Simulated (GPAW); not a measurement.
**PbF2 (Fluorocronite): G0W0 on several meshes in GPAW**

How does the mesh move the gap of PbF2 (Fluorocronite)?

Main program and level: GPAW 26.7.0; PBE and many-body steps on it, plane waves.

The database entry behind the starting cell differs from later determinations by our own check (0.1 to 0.3 % short, probably kX units), so it need not match the best structure at ambient conditions.

## 1. Starting point

Symmetry: Fm-3m, No. 225, cubic system. The conventional cell has a = 5.927 Å, b = 5.927 Å, c = 5.927 Å, α = 90.00°, β = 90.00°, γ = 90.00°. Pb has 8 F at 2.57 Å nearest. F has 4 Pb at 2.57 Å nearest. Farther neighbours and most contacts between anions are not listed.

Coordinates:

```
Pb F
1.0
     0.00000    2.96366    2.96366
     2.96366    0.00000    2.96366
     2.96366    2.96366    0.00000
Pb F
1 2
Direct
  0.00000 0.00000 0.00000
  0.25000 0.25000 0.25000
  0.75000 0.75000 0.75000
```

The cell and positions come from the Crystallography Open Database and are kept as given unless a step says otherwise. This is not the form that PbF2 usually takes at ambient conditions. Spin-orbit coupling is left out unless a step names it.

## 2. Empty states on the mesh, 4×4×4 mesh, 344 bands

This step: GPAW 26.7.0; DFT, PBE, plane waves, PAW.

The sums over transitions need many empty states on a uniform mesh; this step solves for them.

Input file run.py:

```python
import json
import numpy as np
from gpaw.mpi import world
from gpaw import GPAW

calc = GPAW('gs.gpw').fixed_density(kpts={'size': (4, 4, 4), 'gamma': True},
    parallel={'domain': 1, 'band': 1},
    txt='nscf.txt')
calc.diagonalize_full_hamiltonian(nbands=344)
calc.write('full.gpw', mode='all')
res = {}
kpts = calc.get_ibz_k_points()
res['kpts'] = kpts
res['eigenvalues'] = [calc.get_eigenvalues(kpt=k) for k in range(len(kpts))]
res['n_electrons'] = calc.get_number_of_electrons()

if world.rank == 0:
    with open('result.json', 'w') as f:
        json.dump(res, f, default=lambda x: x.tolist())
```

Command:

```sh
$ mpirun -n 4 gpaw python run.py
```

Numbers of over 12 decimals in the logs are rounded to 6 here.

Log:

```text
Diagonalizing LCAO Hamiltonian
Converting LCAO to pw mode
convergence criteria:
- Maximum integral of absolute [eigenst]ate change: 4e-08 eV^2 / valence electron
maximum number of iterations: 100

SCF iterations
|iter     |     time |      energy | eigst |  dens |
|iter:   1|  |             | +1.70 |       |
|iter:   2|  |             | +0.65 |       |
|iter:   3|  |             | -1.25 |       |
[...]
|iter:   7|  |             | -6.18 |       |
|iter:   8|  |             | -7.27 |       |
|iter:   9|  |             | -7.82c|       |
SCF steps: 9
  __  _  _
 | _ |_)|_||  |
 |__||  | ||/\| - 26.7.0

Input parameters:
  mode=PW(ecut=600.0),
  convergence={'density': 1e-06, 'bands': -3},
  gpts=array([24, 24, 24]),
  kpts=MonkhorstPack(size=(4, 4, 4), gamma=True),
  maxiter=100,
  nbands=21,
  occupations=Occupations(name='fermi-dirac', width=0.001, fixmagmom=False),
  parallel={'domain': 1, 'band': 1},
  xc=XC(name='PBE')
Matrix size: 1807x1807
# Writing to full.gpw (mode='all')
  [... matrices ...]

timing:  # [seconds]
  Total: 9.772  # ━━━━━━━━━━━━━━━━━━━━━━━━━━━━━━━━━━━━━━━━━━━━━━━━━━━━━━━━━━━
```

It took 13 s on 4 MPI ranks of Arm Neoverse V2, shared host; peak memory 1.7 GiB.

Numbers from this step:

```
gap                                                           : 4.345 eV
k of the valence top                                          : 0.5, 0.25, -0.25
k of the conduction bottom                                    : 0.5, 0.5, 0
least direct gap                                              : 4.491 eV
k points computed                                             : 8
lowest point of the top converged band, above the valence top : 191.2408 eV
```

On this mesh the gap is 4.345 eV.

## 3. 4×4×4

G0W0 replaces the xc potential by the self-energy, built once from these orbitals. Only a window of levels is corrected, while the sums run over the empty bands that the input names.

This step: G0W0 on PBE, plane waves, PAW.

Input file run.py:

```python
import json
import numpy as np
from gpaw.mpi import world
from gpaw.response.g0w0 import G0W0

gw = G0W0('full.gpw',
    filename='gw',
    kpts=[0, 3, 5],
    bands=(12, 16),
    ecut=60,
    nbands=54,
    integrate_gamma='WS',
    ppa=True)
gw.calculate()
res = {mode: {k: v for k, v in r.items() if k != 'sigma_eskwn'}
       for mode, r in gw.all_results.items()}

if world.rank == 0:
    with open('result.json', 'w') as f:
        json.dump(res, f, default=lambda x: x.tolist())
```

Command:

```sh
$ mpirun -n 4 gpaw python run.py
```

Log:

```text
Using integrator: PointIntegrator
FrequencyGridDescriptor(from 0.000+0.000j to 0.000+27.211j eV, 2 points)
Nonperiodic BCs:  [False False False]
Using integrator: PointIntegrator
FrequencyGridDescriptor(from 0.000+0.000j to 0.000+27.211j eV, 2 points)
Nonperiodic BCs:  [False False False]
  ___  _ _ _
 |   || | | |
 | | || | | |
 |__ ||_____|
 |___|

BZ k-points: Symmetries present (total): 48

  [... matrices ...]
64 k-points: 4 x 4 x 4 Monkhorst-Pack grid + [1/8,1/8,1/8]
8 k-points in the irreducible part of the Brillouin zone
       k-points in crystal coordinates                weights
   0:     0.00000000    0.00000000    0.00000000          1/64
   1:     0.25000000    0.25000000    0.00000000          6/64
   2:     0.25000000    0.25000000    0.25000000          8/64
   3:     0.50000000    0.25000000   -0.25000000          6/64
   4:     0.50000000    0.25000000    0.25000000         12/64
   5:     0.50000000    0.50000000    0.00000000          3/64
   6:     0.50000000    0.50000000    0.25000000         24/64
   7:     0.50000000    0.50000000    0.50000000          4/64

Distributing spins, k-points and bands (1 x 3 x 4) over 4 processes
Number of blocks: 1

Quasi particle states:
k-points (IBZ indices): [0, 3, 5]
Band range: (12, 16)
  [... matrices ...]
Computational parameters:
Plane wave cut-off: 60 eV
Number of bands: 54
Coulomb cutoff: None
Broadening: 0.1 eV

fxc modes: GW
Kernel: RPA
Using Godby-Needs plasmon-pole approximation:
  Fitting energy: i*E0, E0 = 1.000 Hartree
Summing all q:

Calculating screened Coulomb potential
No Coulomb truncation
FrequencyGridDescriptor(from 0.000+0.000j to 0.000+27.211j eV, 2 points)
Removing empty qpoint cache files...

Calculating chi0 body with:
    Ground state adapter containing:
    Number of spins: 1
    Number of kpoints: 64
    Number of irreducible kpoints: 8
    Number of completely occupied states: 14
    Number of partially occupied states: 14
    Occupied states memory: 2.953125 M / cpu

    Linear response parametrization:
    q_c: [0.0, 0.0, 0.0]
    Number of frequency points: 2
    Planewave cutoff: 60.0
    Number of bands: 54
    Number of planewaves: 59
    Broadening (eta): 1e-06
    comm.size: 4
    kncomm.size: 4
    blockcomm.size: 1

    Memory estimate of potentially large arrays:
        chi0_wGG: 0.106232 M / cpu
Integrating chi0 body.

Symmetries of q_c:
    Direct symmetries (Uq -> q): 48
    Indirect symmetries (TUq -> q): 0
In total 48 allowed symmetries.

  [... matrices ...]
8 groups of equivalent kpoints. 87.5% reduction.

Integral kind: response function
Integrating chi0 head and wings.

Symmetries of q_c:
    Direct symmetries (Uq -> q): 48
    Indirect symmetries (TUq -> q): 0
In total 48 allowed symmetries.

  [... matrices ...]
8 groups of equivalent kpoints. 87.5% reduction.

Integral kind: response function wings

Calculating chi0 body with:
    Ground state adapter containing:
    Number of spins: 1
    Number of kpoints: 64
    Number of irreducible kpoints: 8
    Number of completely occupied states: 14
    Number of partially occupied states: 14
    Occupied states memory: 2.953125 M / cpu

    Linear response parametrization:
[... the further q-points ...]

Results:
f:      Occupation numbers
eps:     KS-eigenvalues [eV]
vxc:     KS vxc [eV]
exx:     Exact exchange [eV]
sigma:   Self-energies [eV]
dsigma:  Self-energy derivatives
Z:       Renormalization factors
qp:      QP-energies [eV]

k-point 0 (0): (0.000, 0.000, 0.000)                GW
band       f     eps     vxc     exx   sigma  dsigma       Z      qp
                                                                   GW
  12   1.000   0.535 -22.929 -30.398   5.909  -0.322   0.757  -0.646
  13   1.000   0.535 -22.929 -30.398   5.909  -0.322   0.757  -0.646
  14   0.000   9.267 -12.669  -7.918  -3.115  -0.173   0.852  10.662
  15   0.000   9.267 -12.669  -7.918  -3.115  -0.173   0.852  10.661

k-point 1 (3): (0.500, 0.250, -0.250)                GW
band       f     eps     vxc     exx   sigma  dsigma       Z      qp
                                                                   GW
  12   1.000   1.022 -24.062 -31.466   5.937  -0.316   0.760  -0.093
  13   1.000   2.568 -22.434 -26.947   3.603  -0.248   0.801   1.839
[...]
k-point 2 (5): (0.500, 0.500, 0.000)                GW
band       f     eps     vxc     exx   sigma  dsigma       Z      qp
                                                                   GW
[...]
13   1.000   2.423 -21.830 -26.262   3.468  -0.244   0.804   1.649
  14   0.000   6.914 -12.436  -8.333  -2.864  -0.165   0.858   7.977
  15   0.000  10.402 -16.737 -11.784  -2.822  -0.199   0.834  12.180
```

Elapsed: 14 s, on 4 MPI ranks; peak memory 1.4 GiB; 58 s of CPU time.

Numbers from this step:

```
G0W0 gap on the points computed              : 6.138 eV
least direct G0W0 gap on the computed points : 6.328 eV
Z at the valence top                         : 0.8010
Z at the conduction bottom                   : 0.8582
starting gap on the mesh                     : 4.345 eV
k of the valence top                         : 0.5, 0.25, -0.25
k of the conduction bottom                   : 0.5, 0.5, 0
```

The gap on the mesh goes from 4.35 eV to 6.14 eV, a correction of +1.79 eV.

## 4. Empty states on the mesh, 6×6×6 mesh, 64 bands

This step: DFT, PBE, plane waves, PAW.

Input file run.py:

```python
import json
import numpy as np
from gpaw.mpi import world
from gpaw import GPAW

calc = GPAW('gs.gpw').fixed_density(kpts={'size': (6, 6, 6), 'gamma': True},
    nbands=74,
    convergence={'bands': 64},
    txt='nscf.txt')
calc.write('full.gpw', mode='all')
res = {}
kpts = calc.get_ibz_k_points()
res['kpts'] = kpts
res['eigenvalues'] = [calc.get_eigenvalues(kpt=k) for k in range(len(kpts))]
res['n_electrons'] = calc.get_number_of_electrons()

if world.rank == 0:
    with open('result.json', 'w') as f:
        json.dump(res, f, default=lambda x: x.tolist())
```

Command:

```sh
$ mpirun -n 4 gpaw python run.py
```

Log:

```text
Diagonalizing LCAO Hamiltonian
Converting LCAO to pw mode
convergence criteria:
- Maximum integral of absolute [eigenst]ate change: 4e-08 eV^2 / valence electron
maximum number of iterations: 100

SCF iterations
|iter     |     time |      energy | eigst |  dens |
|iter:   1|  |             | +3.90 |       |
|iter:   2|  |             | +2.59 |       |
|iter:   3|  |             | +1.40 |       |
[...]
|iter:  13|  |             | -6.91 |       |
|iter:  14|  |             | -7.21 |       |
|iter:  15|  |             | -7.52c|       |
SCF steps: 15
  __  _  _
 | _ |_)|_||  |
 |__||  | ||/\| - 26.7.0

Input parameters:
  mode=PW(ecut=600.0),
  convergence={'bands': 64},
  gpts=array([24, 24, 24]),
  kpts=MonkhorstPack(size=(6, 6, 6), gamma=True),
  maxiter=100,
  nbands=74,
  occupations=Occupations(name='fermi-dirac', width=0.001, fixmagmom=False),
  parallel={},
  xc=XC(name='PBE')
# Writing to full.gpw (mode='all')
  [... matrices ...]

timing:  # [seconds]
  Total: 0.029  # ━━━━━━━━━━━━━━━━━━━━━━━━━━━━━━━━━━━━━━━━━━━━━━━━━━━━━━━━━━━
```

Wall time 13 s (4 MPI ranks); peak memory 0.84 GiB.

This step gave:

```yaml
gap: 4.371 eV
k_of_the_valence_top: 0.5, 0.3333, -0.3333
k_of_the_conduction_bottom: 0.5, 0.5, 0
least_direct_gap: 4.491 eV
k_points_computed: 16
lowest_point_of_the_top_converged_band_above_the_valence_top: 51.0685 eV
```

On this mesh the gap is 4.371 eV.

## 5. 6×6×6

This step: G0W0 on PBE, plane waves, PAW.

Input file run.py:

```python
import json
import numpy as np
from gpaw.mpi import world
from gpaw.response.g0w0 import G0W0

gw = G0W0('full.gpw',
    filename='gw',
    kpts=[0, 8, 12],
    bands=(12, 16),
    ecut=60,
    nbands=54,
    integrate_gamma='WS',
    ppa=True)
gw.calculate()
res = {mode: {k: v for k, v in r.items() if k != 'sigma_eskwn'}
       for mode, r in gw.all_results.items()}

if world.rank == 0:
    with open('result.json', 'w') as f:
        json.dump(res, f, default=lambda x: x.tolist())
```

Command:

```sh
$ mpirun -n 4 gpaw python run.py
```

Log:

```text
Using integrator: PointIntegrator
FrequencyGridDescriptor(from 0.000+0.000j to 0.000+27.211j eV, 2 points)
Nonperiodic BCs:  [False False False]
Using integrator: PointIntegrator
FrequencyGridDescriptor(from 0.000+0.000j to 0.000+27.211j eV, 2 points)
Nonperiodic BCs:  [False False False]
  ___  _ _ _
 |   || | | |
 | | || | | |
 |__ ||_____|
 |___|

BZ k-points: Symmetries present (total): 48

  [... matrices ...]
216 k-points: 6 x 6 x 6 Monkhorst-Pack grid + [1/12,1/12,1/12]
16 k-points in the irreducible part of the Brillouin zone
       k-points in crystal coordinates                weights
   0:     0.00000000    0.00000000    0.00000000          1/216
   1:     0.16666667    0.16666667    0.00000000          6/216
   2:     0.16666667    0.16666667    0.16666667          8/216
[...]
9:     0.50000000    0.33333333   -0.16666667         12/216
          ...
  15:     0.50000000    0.50000000    0.50000000          4/216

Distributing spins, k-points and bands (1 x 3 x 4) over 4 processes
Number of blocks: 1

Quasi particle states:
k-points (IBZ indices): [0, 8, 12]
Band range: (12, 16)
  [... matrices ...]
Computational parameters:
Plane wave cut-off: 60 eV
Number of bands: 54
Coulomb cutoff: None
Broadening: 0.1 eV

fxc modes: GW
Kernel: RPA
Using Godby-Needs plasmon-pole approximation:
  Fitting energy: i*E0, E0 = 1.000 Hartree
Summing all q:

Calculating screened Coulomb potential
No Coulomb truncation
FrequencyGridDescriptor(from 0.000+0.000j to 0.000+27.211j eV, 2 points)
Removing empty qpoint cache files...

Calculating chi0 body with:
    Ground state adapter containing:
    Number of spins: 1
    Number of kpoints: 216
    Number of irreducible kpoints: 16
    Number of completely occupied states: 14
[...]
comm.size: 4
    kncomm.size: 4
    blockcomm.size: 1

    Memory estimate of potentially large arrays:
        chi0_wGG: 0.106232 M / cpu
Integrating chi0 body.

Symmetries of q_c:
    Direct symmetries (Uq -> q): 48
    Indirect symmetries (TUq -> q): 0
In total 48 allowed symmetries.

  [... matrices ...]
16 groups of equivalent kpoints. 92.592593% reduction.

Integral kind: response function
Integrating chi0 head and wings.

Symmetries of q_c:
    Direct symmetries (Uq -> q): 48
    Indirect symmetries (TUq -> q): 0
In total 48 allowed symmetries.

  [... matrices ...]
16 groups of equivalent kpoints. 92.592593% reduction.

Integral kind: response function wings

Calculating chi0 body with:
    Ground state adapter containing:
    Number of spins: 1
    Number of kpoints: 216
    Number of irreducible kpoints: 16
    Number of completely occupied states: 14
    Number of partially occupied states: 14
[... the further q-points ...]

Results:
f:      Occupation numbers
eps:     KS-eigenvalues [eV]
vxc:     KS vxc [eV]
exx:     Exact exchange [eV]
sigma:   Self-energies [eV]
dsigma:  Self-energy derivatives
Z:       Renormalization factors
qp:      QP-energies [eV]

k-point 0 (0): (0.000, 0.000, 0.000)                GW
band       f     eps     vxc     exx   sigma  dsigma       Z      qp
                                                                   GW
  12   1.000   0.535 -22.929 -30.397   5.914  -0.321   0.757  -0.643
  13   1.000   0.535 -22.929 -30.397   5.914  -0.321   0.757  -0.643
  14   0.000   9.267 -12.669  -7.919  -3.114  -0.172   0.853  10.664
[...]
k-point 1 (8): (0.500, 0.333, -0.333)                GW
band       f     eps     vxc     exx   sigma  dsigma       Z      qp
                                                                   GW
[...]
k-point 2 (12): (0.500, 0.500, 0.000)                GW
band       f     eps     vxc     exx   sigma  dsigma       Z      qp
                                                                   GW
[...]
14   0.000   6.914 -12.436  -8.342  -2.858  -0.165   0.859   7.976
  15   0.000  10.402 -16.737 -11.785  -2.822  -0.200   0.834  12.178
```

It took 57 s on 4 MPI ranks; peak memory 1.9 GiB.

Numbers from this step:

```
G0W0 gap on the points computed              : 6.165 eV
least direct G0W0 gap on the computed points : 6.322 eV
Z at the valence top                         : 0.7994
Z at the conduction bottom                   : 0.8587
starting gap on the mesh                     : 4.371 eV
k of the valence top                         : 0.5, 0.3333, -0.3333
k of the conduction bottom                   : 0.5, 0.5, 0
```

Against G0W0 in GPAW (4×4×4 mesh, 54 bands, screening to 60 eV, Godby-Needs plasmon pole), the gap moves by +0.027 eV.

## 6. Side by side

Times are wall times on 4 MPI ranks of Arm Neoverse V2, shared host, good to a factor of about two.

| run | mesh | bands | screening cutoff (eV) | DFT gap (eV) | gap on the mesh (eV) | direct (eV) | time |
| --- | --- | --- | --- | --- | --- | --- | --- |
| 4×4×4 | 4×4×4 | 54 | 60 | 4.345 | 6.138 | 6.328 | 14 s |
| 6×6×6 | 6×6×6 | 54 | 60 | 4.371 | 6.165 | 6.322 | 57 s |

## 7. Outcome

```json
{
  "4×4×4": "6.138 eV",
  "6×6×6": "6.165 eV",
  "known limits": "not at the basis limit; no spin-orbit coupling; coarse k mesh"
}
```

In words: 6×6×6: +0.027 eV against 4×4×4, +0.025 eV of it in the start. Bands and cutoff are finite, so the gap is not at the basis limit. The miss can reach some tenths of an eV and take either sign; the mesh is an error of its own. These stock PAW sets were not made for GW. In the G0W0 runs levels were corrected at 3 k points alone, so a gap called «on the mesh» is the least over those, and an edge elsewhere would be missed. The 4×4×4 mesh is coarse for this cell, which bears on the long-range parts of exchange and screening. Where an edge is built on 6p states of lead, bismuth or thallium, scalar-relativistic gaps usually stand too wide, by a few tenths to over one eV. The many-body steps are scalar-relativistic: spin-orbit coupling is not in them.

[Paths, hosts, dates, memory and timing lines, banners, echoed tables and standing remarks are left out of the program output.]

[Logs are printed without paths, hosts, clocks, repeated set-up lines and the standing remarks that a program may print on its own settings, such as how far it seeks lower states.]

[Runs of the session that timed out or met a known fault of the program may be left out.]

[Hosts, paths, dates, database ids (printed as entryN), source tags and the programs' standing remarks are cut or masked in the printed files.]
